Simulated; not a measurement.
# SiC (Moissanite 3C, F-43m): modes against biaxial strain in the (001) plane, part 2 of 3

Wanted: the shifts of the zone-centre modes of SiC (Moissanite 3C, F-43m) with strain.

DFT PBE, scalar-relativistic, plane waves, PAW; PAW set soft_1.

So far. Step 3 (Tight relaxation): The forces vanish by symmetry and the pressure is 0.000 GPa, within the tolerances set. The cell now holds 10.50 Å³/atom.

## (4) Zone-centre response at rest

The modes at rest are the reference of the series, and the response to a field gives the dielectric tensor and the Born charges.

The input, input.yaml:

```yaml
crystal:
  lattice:
    - [0.0, 2.1898563756, 2.1898563756]
    - [2.1898563756, 0.0, 2.1898563756]
    - [2.1898563756, 2.1898563756, 0.0]
  atoms:
    - { symbol: C, position: [0.75, 0.75, 0.75] }
    - { symbol: Si, position: [0.0, 0.0, 0.0] }
kpoints:
  mp_grid: { grid: [12, 12, 12] }
hamiltonian:
  xc: pbe
  pseudopotentials: { kind: paw, paw: { folder: soft_1 } }
scf:
  occupations: { method: fixed }
output:
  eigenvalues: true
phonons:
  method: dfpt
  dielectric: true
  rigid_motions: translations
```

Launch:

```sh
$ dft run input.yaml --threads 4 --pin off --max-ram 10240MiB --backend cpu --events-out ev --progress --plain --runs-dir out
```

Numbers of over 12 decimals in the logs are rounded to 6 here.

The log of the run:

```text
[...]
Crystal: 2 atoms, lattice volume = 21.003 Å³
Basis set: ecut = 420 eV, 411 PW (Γ), exchange–correlation on 48×48×48 points (8 copies of the dense FFT grid, shifted against one another)
Bands: 8, of which v1, the nominal top of the filled ones, is band 4 counted from 1 (3 counted from 0)
Symmetry: 24 space group operations
k-points: 280 of 1728 (irreducible under 4 space group operations, time reversal used)
[...]
SCF iter   1: F=—  HF=-888.619143 eV  |F-HF|=—  |Δ(HF+E_count)|=         —  Δρ=1.35e-1  dr2=4.75e0  ethr=3.10e-3  ⟨swp⟩=4.5  Hψ=15544  notcnv=0  defer=259
[...]
SCF iter   8: F=-887.162946 eV  HF=-887.162946 eV  |F-HF|=1.02e-12  |Δ(HF+E_count)|=   1.02e-9  Δρ=5.39e-7  dr2=3.17e-11  ethr=1.25e-12  ⟨swp⟩=6.5  Hψ=16363  notcnv=0
SCF 1 converged in 8 iterations: F = -887.162946 eV  dr2 = 3.17e-11
[...]
NSCF: frozen V_eff on 1 k-points
DFPT response loops at Γ: preconditioner auto → none (the input reference at scf.mixing.eps_inf says where Resta's filter doesn't serve); β = 0.50; Broyden in place of MSR1
── the response to a field inside a basis, on 12×12×12 k-points: an SCF that follows is theirs, and a resumed run solves both again ──
Bands: 5, of which v1, the nominal top of the filled ones, is band 4 counted from 1 (3 counted from 0)
k-points: 182 of 1728 (irreducible under 6 space group operations, time reversal used)
[...]
Eigensolver: Dense (182 Hₖ)
SCF iter   1: F=—  HF=-887.163331 eV  |F-HF|=—  |Δ(HF+E_count)|=         —  Δρ=1.78e-4  dr2=8.97e-7  ethr=1.00e-1
[...]
SCF iter   3: F=-887.163334 eV  HF=-887.163334 eV  |F-HF|=3.71e-8  |Δ(HF+E_count)|=   7.86e-7  Δρ=1.91e-5  dr2=6.17e-8  ethr=3.00e-9
SCF 1 converged in 3 iterations: F = -887.163334 eV  dr2 = 6.17e-8
[...]
SCF converged after 8 iterations
Free energy (F): -887.162946 eV
[...]
Internal energy: -887.162946 eV  (E = F + TS)
E sigma→0 (E₀):  -887.162946 eV
Fermi energy:    9.294493 eV
[...]
--- Band table (eV; the first three rows and the last of 280) ---
[...]
--- Phonons (Γ-DFPT): 2 representative perturbations + reference, on 280 of 1728 k-points (Σ response iterations 6) ---
  k mesh reduced under 4 symmetry operations, with k and −k counted as one. Each operation leaves every solved perturbation unchanged. A smaller set is not considered because the run solves the response to a homogeneous field
  ASR residual: 2.588e-4 → 0.000e0 eV/Å²; symmetrization residual: 3.162e-7 eV/Å²
  ASR residual per site (eV/Å²): 2.59e-4 1.46e-4
  Γ frequencies (cm⁻¹): 0.00 0.00 0.00 774.91 774.91 774.91
  ε∞ (high-frequency dielectric tensor):
        7.001050    -0.000000     0.000000
       -0.000000     7.001050     0.000000
        0.000000     0.000000     7.001050
  ε⁰ (static dielectric tensor: ions relaxed, cell fixed):
       10.387850    -0.000000    -0.000000
       -0.000000    10.387850     0.000000
       -0.000000     0.000000    10.387850
  ε⁰ − ε∞ (ionic part):
        3.386800    -0.000000    -0.000000
       -0.000000     3.386800     0.000000
       -0.000000     0.000000     3.386800
  softest optical mode at Γ: 774.91 cm⁻¹; the repairs (sum rule, projections) moved no ω² at Γ by more than (2.43 cm⁻¹)²
  Born effective charges Z* (e; rows j = field, columns β = displacement):
    site 0:
        -2.70241    0.00000    0.00000
        -0.00000   -2.70241   -0.00000
         0.00000   -0.00000   -2.70241
    site 1:
         2.70241   -0.00000   -0.00000
         0.00000    2.70241    0.00000
        -0.00000    0.00000    2.70241
  Z* charge neutrality: 6.681e-4 e pre-enforcement
  solved inside a basis spanned on kpoints, on 12×12×12 k-points, its susceptibility summed on 16×16×16: ε∞ is read to err by 2.0e-2, Z* by 9.2e-3 e (field_mesh: kpoints solves on kpoints); Z* is corrected for what the basis lacks
  optical modes at Γ without the LO–TO term, one row a degenerate level:
      ω (cm⁻¹)  modes    IR ((D/Å)²/amu)
        774.91      3            60.0804
  optical modes at Γ + LO–TO along q̂ = [1.0000, 0.0000, 0.0000]:
      ω (cm⁻¹)  modes    IR ((D/Å)²/amu)
        774.91      2            40.0536
        943.92      1            20.0268
  optical modes at Γ + LO–TO along q̂ = [0.0000, 1.0000, 0.0000]:
      ω (cm⁻¹)  modes    IR ((D/Å)²/amu)
        774.91      2            40.0536
        943.92      1            20.0268
  optical modes at Γ + LO–TO along q̂ = [0.0000, 0.0000, 1.0000]:
      ω (cm⁻¹)  modes    IR ((D/Å)²/amu)
        774.91      2            40.0536
        943.92      1            20.0268
```

It took 11 s on 4 threads of Arm Neoverse V1, shared host; peak memory 0.51 GiB; 41 s of CPU time.

Reading the cycles: dr2 is the Hartree energy of the density residual (eV), the measure of convergence; HF is the Harris–Foulkes estimate of the energy, which meets the free energy F at convergence.

This step gave:

| Item | Value |
| --- | --- |
| sum-rule residual before enforcement | 2.59e-4 eV/Å² |
| miss of the charge sum rule | 6.68e-4 e |
| estimated error of the dielectric tensor | 0.01971 |
| estimated error of the Born charges | 0.009189 e |
| point group | -43m |
| highest optical mode at the zone centre (no LO-TO term) | 774.9 cm⁻¹ |
| lowest optical zone-centre mode | 774.9 cm⁻¹ |
| mean high-frequency dielectric constant | 7.001 |
| largest Born charge (third of the trace) | -2.702 e |
| mean static dielectric constant | 10.39 |
| top of the zone-centre spectrum with the field | 943.9 cm⁻¹ |

Without the LO-TO term. Patterns of degenerate modes are one choice out of their space. The modes at Γ (shares of kinetic energy by element, %):

| mode | frequency (cm⁻¹) | symmetry | C % | Si % |
| --- | --- | --- | --- | --- |
| 1 | 0.0 | acoustic | 30 | 70 |
| 2 | 0.0 | acoustic | 30 | 70 |
| 3 | 0.0 | acoustic | 30 | 70 |
| 4 | 774.9 | T2 | 70 | 30 |
| 5 | 774.9 | T2 | 70 | 30 |
| 6 | 774.9 | T2 | 70 | 30 |

Displacements in mode 6 (774.9 cm⁻¹), the largest set to 1:
```
C1   0.00 -0.29  1.00
Si2  0.00  0.12 -0.43
```

Optical modes at the zone centre, without and with the macroscopic field of the longitudinal modes; each column is sorted by frequency, so a row need not hold one and the same mode. Modes with and without the field, by row:

| rank among optical modes | no field (cm⁻¹) | q along (1, 0, 0) (cm⁻¹) |
| --- | --- | --- |
| 1 | 774.9 | 774.9 |
| 2 | 774.9 | 774.9 |
| 3 | 774.9 | 943.9 |

Born charge (rows field, columns displacement) (e), principal values of the symmetric part by kind of site:

| atom | atoms with these values | low | middle | high | mean |
| --- | --- | --- | --- | --- | --- |
| C1 | 1 | -2.70 | -2.70 | -2.70 | -2.70 |
| Si2 | 1 | 2.70 | 2.70 | 2.70 | 2.70 |

In full for Si2:

```
2.70 0.00 0.00
0.00 2.70 0.00
0.00 0.00 2.70
```

High-frequency dielectric tensor:

```
7.00 0.00 0.00
0.00 7.00 0.00
0.00 0.00 7.00
```

Static dielectric tensor (ions relaxed, fixed cell):

```
10.39  0.00  0.00
 0.00 10.39  0.00
 0.00  0.00 10.39
```

Transverse modes. Infrared lines, with heights relative to the strongest:

| position (cm⁻¹) | label | relative intensity |
| --- | --- | --- |
| 775 | T2 | 100 |

Before it was imposed, the acoustic sum rule was missed by 2.6e-4 eV/Å² and the charge sum rule by 6.7e-4 e. Small misses are needed for a sound result but don't prove that mesh and cutoff are converged. The lowest optical mode is real, 775 cm⁻¹.

## (5) A member of the series: biaxial strain of +4 % in the (001) plane

The cell takes a biaxial strain of +4 % in the (001) plane. The strained lengths are held, while the rest of the cell and the atoms relax.

The input, input.yaml:

```yaml
crystal:
  lattice:
    - [0.0, 2.2774506308, 2.1446446942]
    - [2.2774506308, 0.0, 2.1446446942]
    - [2.2774506308, 2.2774506308, 0.0]
  atoms:
    - { symbol: C, position: [0.75, 0.75, 0.75] }
    - { symbol: Si, position: [0.0, 0.0, 0.0] }
  conventional_axes: [[-1, 1, 1], [1, -1, 1], [1, 1, -1]]
kpoints:
  mp_grid: { grid: [12, 12, 12] }
hamiltonian:
  xc: pbe
  pseudopotentials: { kind: paw, paw: { folder: soft_1 } }
scf:
  occupations: { method: gaussian, width: 0.02 }
output:
  forces: true
  stress: true
  eigenvalues: true
relax:
  adjacent_minimum: "off"
  f_tol: 0.001
  max_steps: 60
  cell: { stress_tol: 0.01, fix: [a, b, gamma] }
```

The log of the run:

```text
[...]
Crystal: 2 atoms, lattice volume = 22.248 Å³
Basis set: ecut = 420 eV, 427 PW (Γ), exchange–correlation on 48×48×48 points (8 copies of the dense FFT grid, shifted against one another)
Bands: 8, of which v1, the nominal top of the filled ones, is band 4 counted from 1 (3 counted from 0)
Symmetry: 8 space group operations
[...]
k-points: 163 of 1728 (time reversal used)
[...]
P = ⅓ Tr σ = -9.9580 GPa (-99.580 kbar)
--- Band table (eV; the first three rows and the last of 163) ---
[...]
--- Relaxed structure (4 steps of the walk, 4 accepted, 2 SCFs on fresh bases) ---
[...]
cell:  # Å, volume = 22.0845 Å³
    - [0, 2.2774506308, 2.128917]
    - [2.2774506308, 0, 2.128917]
    - [2.2774506308, 2.2774506308, 0]
  atoms:
    - { symbol: C, position: [0.750000, 0.750000, 0.750000] }
    - { symbol: Si, position: [0, 0, 0] }
[key lines of the parts left out:]
SCF converged after 5 iterations
Free energy (F): -887.080484 eV
Fermi energy:    9.358097 eV
```

Wall time 6.2 s (4 threads); peak memory 0.33 GiB.

The steps of the relaxation:

```
step  energy less that of the first step (eV)  largest force component (eV/Å)  pressure (GPa)  volume (Å³)
   1                                   0.0000                          0.0000          -11.15        22.25
   2                                  -0.0011                          0.0000          -10.30        22.13
   3                                  -0.0012                          0.0000           -9.96        22.09
  4*                                  -0.0011                          0.0000           -9.97        22.09
   5                                  -0.0011                          0.0000           -9.96        22.08
  6*                                  -0.0011                          0.0000           -9.96        22.08
```

Relaxation steps marked * repeat the geometry before them on a plane-wave basis chosen anew for their cell, so energy and pressure can jump there.

The run keeps the 8 symmetry operations that it works with, so distortions that break them were not tested.

```csv
"conventional cell, symmetrised",before,after,change
a (Å),3.221,3.221,+0.0 %
b (Å),3.221,3.221,+0.0 %
c (Å),4.289,4.258,-0.7 %
volume (Å³/atom),11.12,11.04,-0.7 %
```

The relaxed structure:

```xyz
2
Lattice="0.0000 2.2775 2.1289 2.2775 0.0000 2.1289 2.2775 2.2775 0.0000" Properties=species:S:1:pos:R:3 pbc="T T T"
C     3.4162    3.4162    3.1934
Si    0.0000    0.0000    0.0000
```

Numbers from this step:

```
pressure          : -9.958 GPa
gap on the k-mesh : 0.7826 eV
volume per atom   : 11.04 Å³
```

The forces vanish by symmetry.

The cell shrank by 0.7 % in volume.

## (6) Modes of this member: biaxial strain of +4 % in the (001) plane

The zone-centre modes follow for biaxial strain of +4 % in the (001) plane, with the response to a field.

input.yaml, the sections that differ from step 5:

```yaml
crystal:
  lattice:
    - [0.0, 2.2774506308, 2.1289166952]
    - [2.2774506308, 0.0, 2.1289166952]
    - [2.2774506308, 2.2774506308, 0.0]
  atoms:
    - { symbol: C, position: [0.75, 0.75, 0.75] }
    - { symbol: Si, position: [0.0, 0.0, 0.0] }
scf:
  occupations: { method: fixed }
output:
  eigenvalues: true
phonons:
  method: dfpt
  dielectric: true
  rigid_motions: translations
# kpoints, hamiltonian: as in step 5
# relax: removed
```

The log of the run:

```text
[...]
Crystal: 2 atoms, lattice volume = 22.084 Å³
Basis set: ecut = 420 eV, 419 PW (Γ), exchange–correlation on 48×48×48 points (8 copies of the dense FFT grid, shifted against one another)
Bands: 8, of which v1, the nominal top of the filled ones, is band 4 counted from 1 (3 counted from 0)
Symmetry: 8 space group operations
k-points: 868 of 1728 (irreducible under 1 space group operation, time reversal used)
[...]
SCF iter   1: F=—  HF=-888.401856 eV  |F-HF|=—  |Δ(HF+E_count)|=         —  Δρ=1.26e-1  dr2=4.44e0  ethr=3.10e-3  ⟨swp⟩=4.6  Hψ=48388  notcnv=0  defer=939
[...]
SCF iter   9: F=-887.080484 eV  HF=-887.080484 eV  |F-HF|=2.27e-13  |Δ(HF+E_count)|=  3.02e-11  Δρ=4.54e-8  dr2=2.35e-13  ethr=1.25e-12  ⟨swp⟩=7.4  Hψ=43816  notcnv=0
SCF 1 converged in 9 iterations: F = -887.080484 eV  dr2 = 2.35e-13
[...]
Bands: 5, of which v1, the nominal top of the filled ones, is band 4 counted from 1 (3 counted from 0)
k-points: 468 of 1728 (irreducible under 2 space group operations, time reversal used)
[...]
Eigensolver: Dense (468 Hₖ)
SCF iter   1: F=—  HF=-887.080774 eV  |F-HF|=—  |Δ(HF+E_count)|=         —  Δρ=1.63e-4  dr2=7.92e-7  ethr=1.00e-1
[...]
SCF iter   3: F=-887.080776 eV  HF=-887.080776 eV  |F-HF|=3.60e-8  |Δ(HF+E_count)|=   6.74e-7  Δρ=1.94e-5  dr2=6.37e-8  ethr=2.67e-9
SCF 1 converged in 3 iterations: F = -887.080776 eV  dr2 = 6.37e-8
[...]
SCF converged after 9 iterations
Free energy (F): -887.080484 eV
[...]
Internal energy: -887.080484 eV  (E = F + TS)
E sigma→0 (E₀):  -887.080484 eV
Fermi energy:    8.966785 eV
[...]
--- Band table (eV; the first three rows and the last of 868) ---
[...]
k mesh reduced under 1 symmetry operation, with k and −k counted as one. Each operation leaves every solved perturbation unchanged. A smaller set is not considered because the run solves the response to a homogeneous field
  ASR residual: 1.085e-5 → 0.000e0 eV/Å²; symmetrization residual: 3.340e-7 eV/Å²
  ASR residual per site (eV/Å²): 9.39e-6 1.08e-5
  Γ frequencies (cm⁻¹): 0.00 0.00 0.00 724.58 728.14 728.14
  ε∞ (high-frequency dielectric tensor):
        7.328428    -0.000000    -0.000000
       -0.000000     7.328428     0.000000
       -0.000000     0.000000     7.028485
  ε⁰ (static dielectric tensor: ions relaxed, cell fixed):
       11.060598    -0.000000    -0.000000
       -0.000000    11.060598     0.000000
       -0.000000     0.000000    10.369629
  ε⁰ − ε∞ (ionic part):
        3.732170     0.000000     0.000000
        0.000000     3.732170     0.000000
        0.000000     0.000000     3.341144
[...]
Born effective charges Z* (e; rows j = field, columns β = displacement):
    site 0:
        -2.73341    0.00000    0.00000
         0.00000   -2.73341   -0.00000
        -0.00000   -0.00000   -2.57362
    site 1:
         2.73341    0.00000    0.00000
         0.00000    2.73341    0.00000
         0.00000    0.00000    2.57362
  Z* charge neutrality: 8.888e-4 e pre-enforcement
[...]
optical modes at Γ without the LO–TO term, one row a degenerate level:
      ω (cm⁻¹)  modes    IR ((D/Å)²/amu)
        724.58      1            18.1634
        728.14      2            40.9779
  optical modes at Γ + LO–TO along q̂ = [1.0000, 0.0000, 0.0000]:
      ω (cm⁻¹)  modes    IR ((D/Å)²/amu)
        724.58      1            18.1634
        728.14      1            20.4889
        894.54      1            20.4889
  optical modes at Γ + LO–TO along q̂ = [0.0000, 1.0000, 0.0000]:
      ω (cm⁻¹)  modes    IR ((D/Å)²/amu)
        724.58      1            18.1634
        728.14      1            20.4889
        894.54      1            20.4889
  optical modes at Γ + LO–TO along q̂ = [0.0000, 0.0000, 1.0000]:
      ω (cm⁻¹)  modes    IR ((D/Å)²/amu)
        728.14      2            40.9779
        880.11      1            18.1634
```

It took 34 s on 4 threads; peak memory 0.96 GiB; 2.2 min of CPU time.

This step gave:

- sum-rule residual before enforcement: 1.08e-5 eV/Å²
- miss of the charge sum rule: 8.89e-4 e
- estimated error of the dielectric tensor: 0.02096
- estimated error of the Born charges: 0.009386 e
- point group: -42m
- highest optical mode at the zone centre (no LO-TO term): 728.1 cm⁻¹
- lowest optical zone-centre mode: 724.6 cm⁻¹
- mean high-frequency dielectric constant: 7.228
- largest Born charge (third of the trace): -2.680 e
- mean static dielectric constant: 10.83
- top of the zone-centre spectrum with the field: 894.5 cm⁻¹

Without the LO-TO term. Patterns of degenerate modes are one choice out of their space. The modes at Γ (shares of kinetic energy by element, %):

```
mode  frequency (cm⁻¹)  symmetry  C %  Si %
   1               0.0  acoustic   30    70
   2               0.0  acoustic   30    70
   3               0.0  acoustic   30    70
   4             724.6        B2   70    30
   5             728.1         E   70    30
   6             728.1         E   70    30
```

Transverse modes. Lines of the infrared spectrum (strongest = 100):

```
position (cm⁻¹)  label  relative intensity
            725     B2                  44
            728      E                 100
```

Without the LO-TO term the lowest optical mode is real, 725 cm⁻¹, and the highest lies at 728.1 cm⁻¹.

Between step 4 and this run (strain 4 %) the value for the highest optical mode at the zone centre (no LO-TO term) moves from 775 cm⁻¹ to 728 cm⁻¹ (-6 %).

## (7) Relaxation of a member: biaxial strain of -4 % in the (001) plane

The cell takes a biaxial strain of -4 % in the (001) plane. The strained lengths are held, while the rest of the cell and the atoms relax.

The input, input.yaml:

```yaml
crystal:
  lattice:
    - [0.0, 2.1022621204, 2.2322015329]
    - [2.1022621204, 0.0, 2.2322015329]
    - [2.1022621204, 2.1022621204, 0.0]
  atoms:
    - { symbol: C, position: [0.75, 0.75, 0.75] }
    - { symbol: Si, position: [0.0, 0.0, 0.0] }
  conventional_axes: [[-1, 1, 1], [1, -1, 1], [1, 1, -1]]
kpoints:
  mp_grid: { grid: [12, 12, 12] }
hamiltonian:
  xc: pbe
  pseudopotentials: { kind: paw, paw: { folder: soft_1 } }
scf:
  occupations: { method: gaussian, width: 0.02 }
output:
  forces: true
  stress: true
  eigenvalues: true
relax:
  adjacent_minimum: "off"
  f_tol: 0.001
  max_steps: 60
  cell: { stress_tol: 0.01, fix: [a, b, gamma] }
```

The log of the run:

```text
[...]
Crystal: 2 atoms, lattice volume = 19.730 Å³
Basis set: ecut = 420 eV, 371 PW (Γ), exchange–correlation on 48×48×40 points (8 copies of the dense FFT grid, shifted against one another)
Bands: 8, of which v1, the nominal top of the filled ones, is band 4 counted from 1 (3 counted from 0)
Symmetry: 8 space group operations
[...]
k-points: 163 of 1728 (time reversal used)
[...]
P = ⅓ Tr σ = 13.0757 GPa (130.757 kbar)
--- Band table (eV; the first three rows and the last of 163) ---
[...]
--- Relaxed structure (4 steps of the walk, 4 accepted, 2 SCFs on fresh bases) ---
[...]
cell:  # Å, volume = 19.8501 Å³
    - [0, 2.1022621204, 2.245741]
    - [2.1022621204, 0, 2.245741]
    - [2.1022621204, 2.1022621204, 0]
  atoms:
    - { symbol: C, position: [0.750000, 0.750000, 0.750000] }
    - { symbol: Si, position: [0, 0, 0] }
[key lines of the parts left out:]
SCF converged after 6 iterations
Free energy (F): -887.065801 eV
Fermi energy:    10.685155 eV
```

The job ended after 6.1 s (4 threads; peak memory 0.33 GiB).

The steps of the relaxation:

```csv
step,energy less that of the first step (eV),largest force component (eV/Å),pressure (GPa),volume (Å³)
1,0.0000,0.0000,14.74,19.73
2,-0.0009,0.0000,13.62,19.81
3,-0.0010,0.0000,13.08,19.85
4*,-0.0011,0.0000,13.09,19.85
5,-0.0011,0.0000,13.08,19.85
6*,-0.0011,0.0000,13.08,19.85
```

Relaxation steps marked * repeat the geometry before them on a plane-wave basis chosen anew for their cell, so energy and pressure can jump there.

Forces are held to the 8 operations that the run works with; a distortion that breaks them can't arise in this run.

| conventional cell, symmetrised | before | after | change |
| --- | --- | --- | --- |
| a (Å) | 2.973 | 2.973 | -0.0 % |
| b (Å) | 2.973 | 2.973 | -0.0 % |
| c (Å) | 4.464 | 4.491 | +0.6 % |
| volume (Å³/atom) | 9.87 | 9.93 | +0.6 % |

The relaxed structure:

```
C Si
1.0
     0.00000    2.10226    2.24574
     2.10226    0.00000    2.24574
     2.10226    2.10226    0.00000
C Si
1 1
Direct
  0.75000 0.75000 0.75000
  0.00000 0.00000 0.00000
```

Numbers from this step:

```
pressure          : 13.08 GPa
gap on the k-mesh : 0.9580 eV
volume per atom   : 9.925 Å³
```

The forces vanish by symmetry.

(Part 2 of 3 ends here.)

[Logs are printed without paths, hosts, clocks, repeated set-up lines and the standing remarks that a program may print on its own settings, such as how far it seeks lower states.]

[Hosts, paths, dates, database ids (printed as entryN), source tags and the programs' standing remarks are cut or masked in the printed files.]
